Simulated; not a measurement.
## O_i (void) (0) in a 54-atom cell of GaN (F-43m)

One charge state (0) of a interstitial in GaN (F-43m), run in a cell of 54 host atoms with 1 O put in.

Program: an electronic-structure code. Level of theory: plane-wave PAW DFT, r2SCAN; relaxation and single points of a defect supercell. Results are calculated unless marked as measured.

## Step 1: Starting point

The cell holds 55 atoms: 27 Ga, 27 N and 1 O. Its edges and angles: a = 9.542 Å, b = 9.542 Å, c = 9.542 Å, α = 60.0°, β = 60.0°, γ = 60.0°. It derives from GaN (space group F-43m). Nearest the centre at fractional (0.250, 0.250, 0.917): O55 at 0.00 Å, Ga25 at 1.95 Å, Ga7 at 1.95 Å, Ga19 at 1.95 Å, Ga29 at 1.95 Å, N20 at 2.25 Å, N8 at 2.25 Å, N2 at 2.25 Å.

As a file:

```xyz
55
Lattice="0.0000 6.7473 6.7473 6.7473 0.0000 6.7473 6.7473 6.7473 0.0000" Properties=species:S:1:pos:R:3 pbc="T T T"
Ga    0.0000    0.0000    0.0000
N     1.1245    1.1245    1.1245
Ga    2.2491    2.2491    0.0000
N     3.3736    3.3736    1.1245
Ga    4.4982    4.4982    0.0000
N     5.6227    5.6227    1.1245
Ga    2.2491    0.0000    2.2491
N     3.3736    1.1245    3.3736
Ga    4.4982    2.2491    2.2491
N     5.6227    3.3736    3.3736
Ga    6.7473    4.4982    2.2491
N     7.8718    5.6227    3.3736
Ga    4.4982    0.0000    4.4982
N     5.6227    1.1245    5.6227
Ga    6.7473    2.2491    4.4982
N     7.8718    3.3736    5.6227
Ga    8.9964    4.4982    4.4982
N    10.1209    5.6227    5.6227
Ga    0.0000    2.2491    2.2491
N     1.1245    3.3736    3.3736
Ga    2.2491    4.4982    2.2491
N     3.3736    5.6227    3.3736
Ga    4.4982    6.7473    2.2491
N     5.6227    7.8718    3.3736
Ga    2.2491    2.2491    4.4982
N     3.3736    3.3736    5.6227
Ga    4.4982    4.4982    4.4982
N     5.6227    5.6227    5.6227
Ga    6.7473    6.7473    4.4982
N     7.8718    7.8718    5.6227
Ga    4.4982    2.2491    6.7473
N     5.6227    3.3736    7.8718
Ga    6.7473    4.4982    6.7473
N     7.8718    5.6227    7.8718
Ga    8.9964    6.7473    6.7473
N    10.1209    7.8718    7.8718
Ga    0.0000    4.4982    4.4982
N     1.1245    5.6227    5.6227
Ga    2.2491    6.7473    4.4982
N     3.3736    7.8718    5.6227
Ga    4.4982    8.9964    4.4982
N     5.6227   10.1209    5.6227
Ga    2.2491    4.4982    6.7473
N     3.3736    5.6227    7.8718
Ga    4.4982    6.7473    6.7473
N     5.6227    7.8718    7.8718
Ga    6.7473    8.9964    6.7473
N     7.8718   10.1209    7.8718
Ga    4.4982    4.4982    8.9964
N     5.6227    5.6227   10.1209
Ga    6.7473    6.7473    8.9964
N     7.8718    7.8718   10.1209
Ga    8.9964    8.9964    8.9964
N    10.1209   10.1209   10.1209
O     7.8718    7.8718    3.3736
```

Screening for the image-charge correction: ε∞ = 6.00, ε0 = 10.56, computed on the host (DFPT, PBEsol, on the r2SCAN cell), and a cell off the functional's own equilibrium shifts the ionic part.

The cell's shortest repeat is 9.5 Å.

## Step 2: Relaxation, r2SCAN

Each atom starts 0.05 Å or so off its site in a random direction: a symmetric start keeps its symmetry, and would miss off-centre moves and Jahn–Teller distortions. Forces are taken on a 2×2×2 shifted mesh.

q0.relax/input.yaml reads:

```yaml
crystal:
  lattice:
    - [0.0, 6.74729083, 6.74729083]
    - [6.74729083, 0.0, 6.74729083]
    - [6.74729083, 6.74729083, 0.0]
  atoms:
    - { symbol: Ga, position: [0.0, 0.0, 0.0] }
    - { symbol: "N", position: [0.08333333, 0.08333333, 0.08333333] }
    - { symbol: Ga, position: [0.0, 0.0, 0.33333333] }
    - { symbol: "N", position: [0.08333333, 0.08333333, 0.41666667] }
    - { symbol: Ga, position: [0.0, 0.0, 0.66666667] }
    - { symbol: "N", position: [0.08333333, 0.08333333, 0.75] }
    - { symbol: Ga, position: [0.0, 0.33333333, 0.0] }
    - { symbol: "N", position: [0.08333333, 0.41666667, 0.08333333] }
    - { symbol: Ga, position: [0.0, 0.33333333, 0.33333333] }
    - { symbol: "N", position: [0.08333333, 0.41666667, 0.41666667] }
    - { symbol: Ga, position: [0.0, 0.33333333, 0.66666667] }
    - { symbol: "N", position: [0.08333333, 0.41666667, 0.75] }
    - { symbol: Ga, position: [0.0, 0.66666667, 0.0] }
    - { symbol: "N", position: [0.08333333, 0.75, 0.08333333] }
    - { symbol: Ga, position: [0.0, 0.66666667, 0.33333333] }
    - { symbol: "N", position: [0.08333333, 0.75, 0.41666667] }
    - { symbol: Ga, position: [0.0, 0.66666667, 0.66666667] }
    - { symbol: "N", position: [0.08333333, 0.75, 0.75] }
    - { symbol: Ga, position: [0.33333333, 0.0, 0.0] }
    - { symbol: "N", position: [0.41666667, 0.08333333, 0.08333333] }
    - { symbol: Ga, position: [0.33333333, 0.0, 0.33333333] }
    - { symbol: "N", position: [0.41666667, 0.08333333, 0.41666667] }
    - { symbol: Ga, position: [0.33333333, 0.0, 0.66666667] }
    - { symbol: "N", position: [0.41666667, 0.08333333, 0.75] }
    - { symbol: Ga, position: [0.33333333, 0.33333333, 0.0] }
    - { symbol: "N", position: [0.41666667, 0.41666667, 0.08333333] }
    - { symbol: Ga, position: [0.33333333, 0.33333333, 0.33333333] }
    - { symbol: "N", position: [0.41666667, 0.41666667, 0.41666667] }
    - { symbol: Ga, position: [0.33333333, 0.33333333, 0.66666667] }
    - { symbol: "N", position: [0.41666667, 0.41666667, 0.75] }
    - { symbol: Ga, position: [0.33333333, 0.66666667, 0.0] }
    - { symbol: "N", position: [0.41666667, 0.75, 0.08333333] }
    - { symbol: Ga, position: [0.33333333, 0.66666667, 0.33333333] }
    - { symbol: "N", position: [0.41666667, 0.75, 0.41666667] }
    - { symbol: Ga, position: [0.33333333, 0.66666667, 0.66666667] }
    - { symbol: "N", position: [0.41666667, 0.75, 0.75] }
    - { symbol: Ga, position: [0.66666667, 0.0, 0.0] }
    - { symbol: "N", position: [0.75, 0.08333333, 0.08333333] }
    - { symbol: Ga, position: [0.66666667, 0.0, 0.33333333] }
    - { symbol: "N", position: [0.75, 0.08333333, 0.41666667] }
    - { symbol: Ga, position: [0.66666667, 0.0, 0.66666667] }
    - { symbol: "N", position: [0.75, 0.08333333, 0.75] }
    - { symbol: Ga, position: [0.66666667, 0.33333333, 0.0] }
    - { symbol: "N", position: [0.75, 0.41666667, 0.08333333] }
    - { symbol: Ga, position: [0.66666667, 0.33333333, 0.33333333] }
    - { symbol: "N", position: [0.75, 0.41666667, 0.41666667] }
    - { symbol: Ga, position: [0.66666667, 0.33333333, 0.66666667] }
    - { symbol: "N", position: [0.75, 0.41666667, 0.75] }
    - { symbol: Ga, position: [0.66666667, 0.66666667, 0.0] }
    - { symbol: "N", position: [0.75, 0.75, 0.08333333] }
    - { symbol: Ga, position: [0.66666667, 0.66666667, 0.33333333] }
    - { symbol: "N", position: [0.75, 0.75, 0.41666667] }
    - { symbol: Ga, position: [0.66666667, 0.66666667, 0.66666667] }
    - { symbol: "N", position: [0.75, 0.75, 0.75] }
    - { symbol: O, position: [0.25, 0.25, 0.916667] }
  host:
    repeats: [3, 3, 3]
    atoms:
      - { symbol: Ga, position: [0.0, 0.0, 0.0] }
      - { symbol: "N", position: [0.25, 0.25, 0.25] }
basis:
  ecutwfc: 500
  xc_grid: 2
hamiltonian:
  xc: r2scan
  pseudopotentials: { kind: paw, paw: { folder: soft_1 } }
kpoints:
  mp_grid: { grid: [2, 2, 2], shift: [0.5, 0.5, 0.5] }
scf:
  occupations: { method: fixed }
  max_iter: 100
output:
  forces: true
  charged_corrections:
    epsilon: 6.0
    static_epsilon: 10.56
    defect_position: [0.25, 0.25, 0.916667]
relax:
  f_tol: 0.02
  max_steps: 80
  random_displacement: { amplitude: 0.05, seed: 8836 }
checkpoint:
  write: "../q0.relax.run"
  compress: false
  write_wavefunctions: true
  write_every: 100000
```

On the command line:

```sh
dft run input.yaml --threads 4 --pin off --max-ram 7536MiB --backend cpu --events-out ev --progress --plain --runs-dir out
```

Numbers of over 12 decimals in the logs are rounded to 6 here.

Log:

```text
[... repeated set-up lines and file paths are left out, and long positions are rounded to six places ...]
Engine: dft, aarch64-unknown-linux-gnu
Pseudopotentials: kind: paw
Pseudopotential: Ga, paw, valence charge 13, recommended cutoff 500 eV (meta_gga), soft_1/Ga.paw
Pseudopotential: N, paw, valence charge 5, recommended cutoff 500 eV (meta_gga), soft_1/N.paw
Pseudopotential: O, paw, valence charge 6, recommended cutoff 500 eV (meta_gga), soft_1/O.paw
Functional definition: r2SCAN
  parameter k0 = 0.174
  parameter k1 = 0.065
  parameter a1 = 4.9479
  exchange = r2scan_x(k0 = k0, k1 = k1, a1 = a1)
  correlation = r2scan_c
Crystal: 55 atoms, lattice volume = 614.353 Å³
Basis set: ecut = 500 eV, 15593 PW (Γ), exchange–correlation on 144×144×144 points (8 copies of the dense FFT grid, shifted against one another)
Bands: 301, of which v1, the nominal top of the filled ones, is band 246 counted from 1 (245 counted from 0)
Symmetry: 1 space group operations
k-points: 4 of 8 (time reversal used)
Non-local potential: Ga, projectors of the file, l = 0: 2, l = 1: 2, l = 2: 3, l = 3: 1
Non-local potential: N, projectors of the file, l = 0: 2, l = 1: 2, l = 2: 1
Non-local potential: O, projectors of the file, l = 0: 2, l = 1: 2, l = 2: 1
PAW form: soft (Blöchl's): semilocal exchange-correlation on the pseudo side does not see the compensation charge
PAW frozen core: Ga, regenerated for the run's functional (the file was generated under x = pbe(κ = 0.804, μ = 0.219515), c = pbe(β = 0.066725))
PAW frozen core: N, regenerated for the run's functional (the file was generated under x = pbe(κ = 0.804, μ = 0.219515), c = pbe(β = 0.066725))
PAW frozen core: O, regenerated for the run's functional (the file was generated under x = pbe(κ = 0.804, μ = 0.219515), c = pbe(β = 0.066725))
PAW one-centre angular grid: Ga, 590 points (default); XC on 160 Gauss nodes
PAW one-centre angular grid: N, 302 points (default); XC on 160 Gauss nodes
PAW one-centre angular grid: O, 302 points (default); XC on 160 Gauss nodes
Initial density: superposition of atomic densities (chi_scale 0.1, normalization cell, long waves kept (reshape's long-wave potential 0.39 eV rms))
Initial wavefunctions: pseudopotential atomic-orbital guess
Functional: x = r2scan, c = r2scan; τ floored in thin density (d = 2e-4 eV/Å³)
SCF iter   1: F=—  HF=-113336.910984 eV  |F-HF|=—  |Δ(HF+E_count)|=         —  Δρ=1.23e-1  dr2=8.28e1  dr2_τ=8.10e0  ethr=3.10e-3  ⟨swp⟩=4.0  Hψ=3201  notcnv=0  defer=208
preconditioner: auto → Resta (q_TF=auto, 2.629 Å⁻¹)  ε∞=4.5  [insulator: Δε(μ)=0.024 eV  Ē_g=17.771 eV  n_scr=168 (ndim 8)  ℏωp=33.2 eV  f_vac=0.000  ε∞_Penn≈4.5]
SCF iter   2: F=—  HF=-113320.890519 eV  |F-HF|=—  |Δ(HF+E_count)|=    1.60e1  Δρ=6.01e-2  dr2=1.34e1  dr2_τ=1.92e0  ethr=3.10e-3  ⟨swp⟩=4.0  Hψ=2334  notcnv=0  defer=212
SCF iter   3: F=—  HF=-113321.907188 eV  |F-HF|=—  |Δ(HF+E_count)|=    1.02e0  Δρ=3.71e-2  dr2=7.30e0  dr2_τ=5.94e-1  ethr=2.72e-3  ⟨swp⟩=3.0  Hψ=2311  notcnv=0  defer=209
SCF iter   4: F=—  HF=-113321.510026 eV  |F-HF|=—  |Δ(HF+E_count)|=   3.97e-1  Δρ=2.48e-2  dr2=3.45e0  dr2_τ=3.41e-1  ethr=1.48e-3  ⟨swp⟩=3.0  Hψ=2308  notcnv=0  defer=212
SCF iter   5: F=—  HF=-113321.283910 eV  |F-HF|=—  |Δ(HF+E_count)|=   2.26e-1  Δρ=1.35e-2  dr2=1.16e0  dr2_τ=1.06e-1  ethr=7.02e-4  ⟨swp⟩=3.0  Hψ=1998  notcnv=0  defer=212
SCF iter   6: F=—  HF=-113321.182372 eV  |F-HF|=—  |Δ(HF+E_count)|=   1.02e-1  Δρ=6.44e-3  dr2=1.92e-1  dr2_τ=9.38e-3  ethr=2.37e-4  ⟨swp⟩=2.0  Hψ=1328  notcnv=0  defer=212
SCF iter   7: F=—  HF=-113321.211888 eV  |F-HF|=—  |Δ(HF+E_count)|=   2.95e-2  Δρ=1.22e-2  dr2=8.30e-1  dr2_τ=3.94e-2  ethr=3.90e-5  ⟨swp⟩=2.0  Hψ=1994  notcnv=0  defer=212  recentre
SCF iter   8: F=—  HF=-113321.224561 eV  |F-HF|=—  |Δ(HF+E_count)|=   1.27e-2  Δρ=9.25e-3  dr2=4.46e-1  dr2_τ=1.90e-2  ethr=3.90e-5  ⟨swp⟩=2.0  Hψ=1994  notcnv=0  defer=212
SCF iter   9: F=—  HF=-113321.205661 eV  |F-HF|=—  |Δ(HF+E_count)|=   1.89e-2  Δρ=7.21e-3  dr2=2.82e-1  dr2_τ=1.01e-2  ethr=3.90e-5  ⟨swp⟩=2.0  Hψ=1006  notcnv=0  defer=212
SCF iter  10: F=—  HF=-113321.203878 eV  |F-HF|=—  |Δ(HF+E_count)|=   1.78e-3  Δρ=1.09e-2  dr2=6.03e-1  dr2_τ=2.42e-2  ethr=3.90e-5  ⟨swp⟩=2.0  Hψ=1015  notcnv=0  defer=212
SCF iter  11: F=—  HF=-113321.194968 eV  |F-HF|=—  |Δ(HF+E_count)|=   8.91e-3  Δρ=4.26e-3  dr2=6.63e-2  dr2_τ=2.96e-3  ethr=3.90e-5  ⟨swp⟩=2.0  Hψ=1006  notcnv=0  defer=202
SCF iter  12: F=—  HF=-113321.194143 eV  |F-HF|=—  |Δ(HF+E_count)|=   8.26e-4  Δρ=1.97e-3  dr2=1.38e-2  dr2_τ=9.71e-4  ethr=1.35e-5  ⟨swp⟩=2.0  Hψ=1006  notcnv=0  defer=202
SCF iter  13: F=—  HF=-113321.194093 eV  |F-HF|=—  |Δ(HF+E_count)|=   4.93e-5  Δρ=2.08e-3  dr2=2.00e-2  dr2_τ=1.01e-3  ethr=2.80e-6  ⟨swp⟩=2.0  Hψ=1006  notcnv=0  defer=202
SCF iter  14: F=—  HF=-113321.193714 eV  |F-HF|=—  |Δ(HF+E_count)|=   3.79e-4  Δρ=1.26e-3  dr2=6.51e-3  dr2_τ=1.47e-4  ethr=2.80e-6  ⟨swp⟩=1.0  Hψ=1002  notcnv=0  defer=202
SCF iter  15: F=—  HF=-113321.193625 eV  |F-HF|=—  |Δ(HF+E_count)|=   8.89e-5  Δρ=1.39e-3  dr2=1.06e-2  dr2_τ=5.65e-4  ethr=1.32e-6  ⟨swp⟩=2.0  Hψ=2192  notcnv=0  defer=202
SCF iter  16: F=—  HF=-113321.193473 eV  |F-HF|=—  |Δ(HF+E_count)|=   1.52e-4  Δρ=5.89e-4  dr2=1.42e-3  dr2_τ=9.26e-5  ethr=1.32e-6  ⟨swp⟩=1.0  Hψ=1002  notcnv=0  defer=202
SCF iter  17: F=—  HF=-113321.193456 eV  |F-HF|=—  |Δ(HF+E_count)|=   1.67e-5  Δρ=2.70e-4  dr2=3.30e-4  dr2_τ=1.16e-5  ethr=2.89e-7  ⟨swp⟩=1.0  Hψ=1002  notcnv=0  defer=202
SCF iter  18: F=—  HF=-113321.193450 eV  |F-HF|=—  |Δ(HF+E_count)|=   6.29e-6  Δρ=1.13e-4  dr2=3.49e-5  dr2_τ=7.59e-7  ethr=6.71e-8  ⟨swp⟩=1.0  Hψ=1002  notcnv=0  defer=202
SCF iter  19: F=—  HF=-113321.193449 eV  |F-HF|=—  |Δ(HF+E_count)|=   8.66e-7  Δρ=1.25e-4  dr2=6.21e-5  dr2_τ=2.56e-6  ethr=7.09e-9  ⟨swp⟩=2.0  Hψ=1985  notcnv=0  defer=202
SCF iter  20: F=-113321.193447 eV  HF=-113321.193448 eV  |F-HF|=1.25e-6  |Δ(HF+E_count)|=   9.70e-7  Δρ=2.46e-5  dr2=1.99e-6  dr2_τ=5.72e-8  ethr=2.03e-9  ⟨swp⟩=2.0  Hψ=3206  notcnv=0
SCF 1 converged in 20 iterations: F = -113321.193447 eV  dr2 = 1.99e-6
  greatest PAW one-centre occupation: 0.995 electrons in one spin orbital (limit 2), on the Ga atom at site 24 (counted from 0), in its partial waves of l = 2
relax step   1: F+E_penalty+E_count = -113321.19344709 eV  Δ(F+E_penalty+E_count) = +0.000e0 eV  max|allowed force component| = 3.522e0 eV/Å  Δτ_max = 0.0000 Å  (20 SCF iters, dr2 threshold 1.00e-5 eV, accepted)
[... the SCF cycles and remarks between the steps are left out from here to the last step ...]
[...]
relax step  17: F+E_penalty+E_count = -113325.91745948 eV  Δ(F+E_penalty+E_count) = -1.001e-2 eV  max|allowed force component| = 1.033e-1 eV/Å  Δτ_max = 0.0234 Å  (5 SCF iters, dr2 threshold 3.84e-5 eV, accepted)
relax step  18: F+E_penalty+E_count = -113325.91846932 eV  Δ(F+E_penalty+E_count) = -1.010e-3 eV  max|allowed force component| = 1.268e-1 eV/Å  Δτ_max = 0.0099 Å  (5 SCF iters, dr2 threshold 9.93e-7 eV, accepted)
relax step  19: F+E_penalty+E_count = -113325.91937108 eV  Δ(F+E_penalty+E_count) = -9.018e-4 eV  max|allowed force component| = 1.237e-2 eV/Å  Δτ_max = 0.0147 Å  (5 SCF iters, dr2 threshold 1.49e-6 eV, accepted)
relax step  20: F+E_penalty+E_count = -113325.91937120 eV  Δ(F+E_penalty+E_count) = -1.243e-7 eV  max|allowed force component| = 1.227e-2 eV/Å  Δτ_max = 0.0000 Å  (3 SCF iters, accepted)
relax step  21: F+E_penalty+E_count = -113325.91949473 eV  Δ(F+E_penalty+E_count) = -1.235e-4 eV  max|allowed force component| = 3.737e-2 eV/Å  Δτ_max = 0.0066 Å  (5 SCF iters, accepted)
relax step  22: F+E_penalty+E_count = -113325.92053636 eV  Δ(F+E_penalty+E_count) = -1.042e-3 eV  max|allowed force component| = 1.445e-1 eV/Å  Δτ_max = 0.0452 Å  (6 SCF iters, dr2 threshold 1.37e-6 eV, accepted)
relax step  23: F+E_penalty+E_count = -113325.93651951 eV  Δ(F+E_penalty+E_count) = -1.598e-2 eV  max|allowed force component| = 2.870e-1 eV/Å  Δτ_max = 0.1891 Å  (6 SCF iters, dr2 threshold 2.09e-5 eV, accepted)
relax step  24: F+E_penalty+E_count = -113325.93978309 eV  Δ(F+E_penalty+E_count) = -3.264e-3 eV  max|allowed force component| = 2.995e-1 eV/Å  Δτ_max = 0.0244 Å  (4 SCF iters, dr2 threshold 8.23e-5 eV, accepted)
relax step  25: F+E_penalty+E_count = -113325.95156058 eV  Δ(F+E_penalty+E_count) = -1.178e-2 eV  max|allowed force component| = 2.782e-1 eV/Å  Δτ_max = 0.2000 Å  (6 SCF iters, dr2 threshold 8.97e-5 eV, accepted)
relax step  26: F+E_penalty+E_count = -113325.95475144 eV  Δ(F+E_penalty+E_count) = -3.191e-3 eV  max|allowed force component| = 4.221e-2 eV/Å  Δτ_max = 0.0208 Å  (5 SCF iters, dr2 threshold 6.68e-5 eV, accepted)
relax step  27: F+E_penalty+E_count = -113325.95475322 eV  Δ(F+E_penalty+E_count) = -1.783e-6 eV  max|allowed force component| = 4.184e-2 eV/Å  Δτ_max = 0.0000 Å  (4 SCF iters, accepted)
SCF iter   1: F=—  HF=-113325.953073 eV  |F-HF|=—  |Δ(HF+E_count)|=         —  Δρ=9.60e-4  dr2=1.70e-3  dr2_τ=1.28e-2  ethr=7.04e-6  ⟨swp⟩=4.2  Hψ=2721  notcnv=0  defer=212
SCF iter   2: F=—  HF=-113325.955041 eV  |F-HF|=—  |Δ(HF+E_count)|=   1.97e-3  Δρ=4.86e-4  dr2=4.25e-4  dr2_τ=2.19e-5  ethr=3.45e-7  ⟨swp⟩=2.0  Hψ=2304  notcnv=0  defer=212
SCF iter   3: F=—  HF=-113325.955132 eV  |F-HF|=—  |Δ(HF+E_count)|=   9.15e-5  Δρ=8.88e-5  dr2=3.01e-5  dr2_τ=5.15e-6  ethr=8.64e-8  ⟨swp⟩=2.0  Hψ=1988  notcnv=0  defer=200
SCF iter   4: F=—  HF=-113325.955095 eV  |F-HF|=—  |Δ(HF+E_count)|=   3.69e-5  Δρ=2.93e-5  dr2=3.71e-6  dr2_τ=6.42e-7  ethr=6.13e-9  ⟨swp⟩=2.0  Hψ=1988  notcnv=0  defer=200
SCF iter   5: F=—  HF=-113325.955096 eV  |F-HF|=—  |Δ(HF+E_count)|=   1.09e-6  Δρ=1.10e-5  dr2=4.75e-7  dr2_τ=4.48e-8  ethr=7.53e-10  ⟨swp⟩=2.0  Hψ=1988  notcnv=0  defer=200
SCF iter   6: F=-113325.955097 eV  HF=-113325.955097 eV  |F-HF|=8.33e-8  |Δ(HF+E_count)|=   2.65e-7  Δρ=3.97e-6  dr2=7.76e-8  dr2_τ=8.53e-9  ethr=2.03e-11  ⟨swp⟩=4.0  Hψ=4172  notcnv=0
SCF 28 converged in 6 iterations: F = -113325.955097 eV  dr2 = 7.76e-8
relax step  28: F+E_penalty+E_count = -113325.95509655 eV  Δ(F+E_penalty+E_count) = -3.433e-4 eV  max|allowed force component| = 1.235e-2 eV/Å  Δτ_max = 0.0184 Å  (6 SCF iters, accepted)
NSCF: frozen V_eff on 4 k-points
the band table was solved once a step of the walk had ended and its energy, with any forces and stress, was formed, with the checks that follow a solve (5090 applications of the Hamiltonian). They found nothing against the state; [...]
iter 1 solved again at ethr=1.57e-11 eV; its pass at ethr=3.10e-3 eV (dr2=7.74e-8 eV) is discarded
SCF iter   1: F=—  HF=-113325.955097 eV  |F-HF|=—  |Δ(HF+E_count)|=         —  Δρ=3.97e-6  dr2=7.76e-8  dr2_τ=8.53e-9  ethr=1.57e-11  ⟨swp⟩=1.0  Hψ=3356  notcnv=0
SCF iter   2: F=-113325.955097 eV  HF=-113325.955097 eV  |F-HF|=4.21e-9  |Δ(HF+E_count)|=   2.37e-8  Δρ=1.43e-6  dr2=1.14e-8  dr2_τ=1.49e-9  ethr=1.57e-11  ⟨swp⟩=4.0  Hψ=3728  notcnv=0
SCF 29 converged in 2 iterations: F = -113325.955097 eV  dr2 = 1.14e-8
NSCF: frozen V_eff on 4 k-points
the band table was solved once a step of the walk had ended and its energy, with any forces and stress, was formed, with the checks that follow a solve (3584 applications of the Hamiltonian). They found nothing against the state; [...]
SCF converged after 2 iterations
Free energy (F): -113325.955097 eV
Harris-Foulkes:  -113325.955097 eV  (|F-HF|=4.21e-9)
Internal energy: -113325.955097 eV  (E = F + TS)
E sigma→0 (E₀):  -113325.955097 eV
Fermi energy:    9.761276 eV
--- Per-component energies (eV) ---
  E_band       = -353.180926
  E_kinetic    = 6678.964455
  E_local      = -38330.226757  (includes V_loc(G=0)·N_el)
  E_nonlocal   = -1377.199464
  E_hartree    = 24303.221400
  E_xc         = -3203.464780
  E_vxc        = -3889.165252  (∫ρ·V_xc dr)
  E_paw        = -57985.189043  (= ΣΔE_a)
  E_vpaw       = -12254.967001  (= ΣTr[D̂ρ^β])
  E_aug_tail   = 0.000796  (compensation charges beyond the density's cutoff)
  E_vtau       = 212.969226  (kinetic-family band-sum trace: ∫τ·v_τ [+ j·A + Jᵃ·Aᵃ] dr)
  E_ewald      = -43393.598749
  E_core_change = -18.462955  (= ΣΔE_core)
  E_smearing   = -0.000000  (= −TS)
  E_closure    = 0.000000  (closes the sum)
  Σ components = -113325.955097   (vs F -113325.955097, Δ=0.00e0)
--- Forces (eV/Å), atoms counted from 1 ---
  atom   1  Ga    -0.00039470     0.00008854    -0.00175194
  atom   2  N      0.00018496     0.00020791    -0.00074124
  [... 4 atoms left out ...]
  atom   7  Ga    -0.00331899     0.00164035     0.00219662
  atom   8  N      0.00199935     0.00096980    -0.00033899
  [... 3 atoms left out ...]
  atom  12  N     -0.00193754    -0.00447343    -0.00369443
  [... 6 atoms left out ...]
  atom  19  Ga     0.00083947    -0.00153807     0.00113856
  atom  20  N     -0.00018608     0.00013024    -0.00005976
  [... 4 atoms left out ...]
  atom  25  Ga    -0.00848889    -0.00743573     0.00901044
  [... 3 atoms left out ...]
  atom  29  Ga     0.01127205     0.01006362     0.00968305
  atom  30  N      0.00414770    -0.00650617    -0.01221560
  [... 24 atoms left out ...]
  atom  55  O     -0.00270360    -0.00136503    -0.00032797
  max |Σ_I F_I| component: 4.24e-3 eV/Å
--- Band table (eV) ---
  k-point 0: bands = ["-12.1800", "-7.1604", "-6.7188", "-6.5411", [... 293 left out ...] "19.0241", "19.2397", "19.3979", "20.0967"]
  k-point 1: bands = ["-12.1799", "-6.9842", "-6.8369", "-6.6795", [... 293 left out ...] "18.9464", "19.0257", "19.3977", "19.5280"]
  [... further k-points left out ...]
--- Relaxed structure (28 steps of the walk, 28 accepted, 0 SCFs on fresh bases) ---
  F+E_penalty+E_count = -113325.95509655 eV   max|allowed force component| = 1.235e-2 eV/Å
  atoms:
    - { symbol: Ga, position: [-0.000804, -0.001628, 0.001488] }
    - { symbol: N, position: [0.083427, 0.081972, 0.083850] }
    [... 4 atoms left out ...]
    - { symbol: Ga, position: [0.001992, 0.332395, -0.001123] }
    - { symbol: N, position: [0.079590, 0.415012, 0.090520] }
    [... 3 atoms left out ...]
    - { symbol: N, position: [0.065742, 0.411005, 0.750031] }
    [... 6 atoms left out ...]
    - { symbol: Ga, position: [0.332862, 0.001228, 5.118355909908279e-5] }
    - { symbol: N, position: [0.416279, 0.083678, 0.084479] }
    [... 4 atoms left out ...]
    - { symbol: Ga, position: [0.329867, 0.331739, 0.017422] }
    [... 3 atoms left out ...]
    - { symbol: Ga, position: [0.312313, 0.313588, 0.652076] }
    - { symbol: N, position: [0.441737, 0.437564, 0.771636] }
    [... 24 atoms left out ...]
    - { symbol: O, position: [0.304151, 0.401588, 0.783166] }
```

It took 41 min on 4 threads of Arm Neoverse N1, shared host; peak memory 5.3 GiB; 2.7 h of CPU time.

(Part 1 of 2 ends here.)

[Logs are printed without paths, hosts, clocks, repeated set-up lines and the standing remarks that a program may print on its own settings, such as how far it seeks lower states.]

[Hosts, paths, dates, database ids (printed as entryN), source tags and the programs' standing remarks are cut or masked in the printed files.]

[A defect's name tells the site on which it was built; relaxed atoms can leave that site.]

[For some hosts the program warned that the k-mesh of the response run may be too coarse for force constants and the static dielectric constant; such warnings are not shown here.]
